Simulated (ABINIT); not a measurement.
BeS (F-43m), treated twice.

The database entry behind the starting cell differs from later determinations by our own check (0.1 to 0.3 % short, probably kX units), so it need not match the best structure at ambient conditions.

The structure is cubic, space group F-43m (No. 216). The conventional cell has a = 4.850 Å, b = 4.850 Å, c = 4.850 Å, α = 90.00°, β = 90.00°, γ = 90.00°. Nearest to Be lie 4 S at 2.10 Å. S has 4 Be at 2.10 Å nearest. Farther neighbours and most contacts between anions are not listed.

```
Be S
1.0
     0.00000    2.42500    2.42500
     2.42500    0.00000    2.42500
     2.42500    2.42500    0.00000
Be S
1 1
Direct
  0.00000 0.00000 0.00000
  0.25000 0.25000 0.25000
```

The cell and positions come from the Crystallography Open Database and are kept as given unless a step says otherwise.

The first (ABINIT, G0W0 on PBE, norm-conserving files, 4×4×4 mesh, 26 bands, screening to 108.8 eV, Godby-Needs plasmon pole) moved the gap on the mesh from 3.11 eV to 4.38 eV.

What gap does the second give (ABINIT, self-consistent COHSEX on PBE, norm-conserving files, 4×4×4 mesh, 26 bands, screening to 108.8 eV, static, carried to self-consistency)?

5.49 eV, that is +1.11 eV from the first. The static self-energy lacks the factor Z, and iterating it weakens the screening, so it overshoots.

The 4×4×4 mesh is coarse for this cell, which bears on the long-range parts of exchange and screening.

In the updated screening the q = 0 part is built from Kohn-Sham bands under a rigid shift, the other q from the quasiparticle levels.

Wall times in the study that this comes from, which may hold more runs than are used here (ABINIT, PBE, BeS, 2 atoms, cutoff 38 Ha), all on 4 MPI ranks of Arm Neoverse V1, shared host:

| run | k-mesh | bands | screening cutoff | frequencies | runs | wall time |
| --- | --- | --- | --- | --- | --- | --- |
| SCF | 8×8×8 | – | – | – | 1 | 6.5 s |
| states at fixed density | 4×4×4 | 30 | – | – | 1 | 3.3 s |
| screening | 4×4×4 | 26 | 4 Ha | plasmon pole | 1 | 3.1 s |
| G0W0 self-energy | 4×4×4 | 26 | 4 Ha | plasmon pole | 1 | 2.2 s |
| self-consistent COHSEX self-energy, one cycle | 4×4×4 | 26 | 4 Ha | – | 4 | 11 s each |
| screening, one cycle | 4×4×4 | 26 | 4 Ha | – | 6 | 2 to 2.9 s each |

Each time is that of one step. Some steps read the files of earlier runs, which need not all be listed here.

[Paths, hosts, dates, memory and timing lines, banners, echoed tables and standing remarks are left out of the program output.]

[Logs are printed without paths, hosts, clocks, repeated set-up lines and the standing remarks that a program may print on its own settings, such as how far it seeks lower states.]

[Runs of the session that timed out or met a known fault of the program may be left out.]

[Hosts, paths, dates, database ids (printed as entryN), source tags and the programs' standing remarks are cut or masked in the printed files.]

[G0W0 gaps are taken among the corrected bands and points alone; a level outside them can change the order at an edge.]

[Where the unnamed code stands beside ABINIT at settings called matched, ABINIT's density can come from a denser mesh and the files from another edition; pairs whose starting gaps differed by over 0.03 eV were left out, so agreement reads better than it is.]
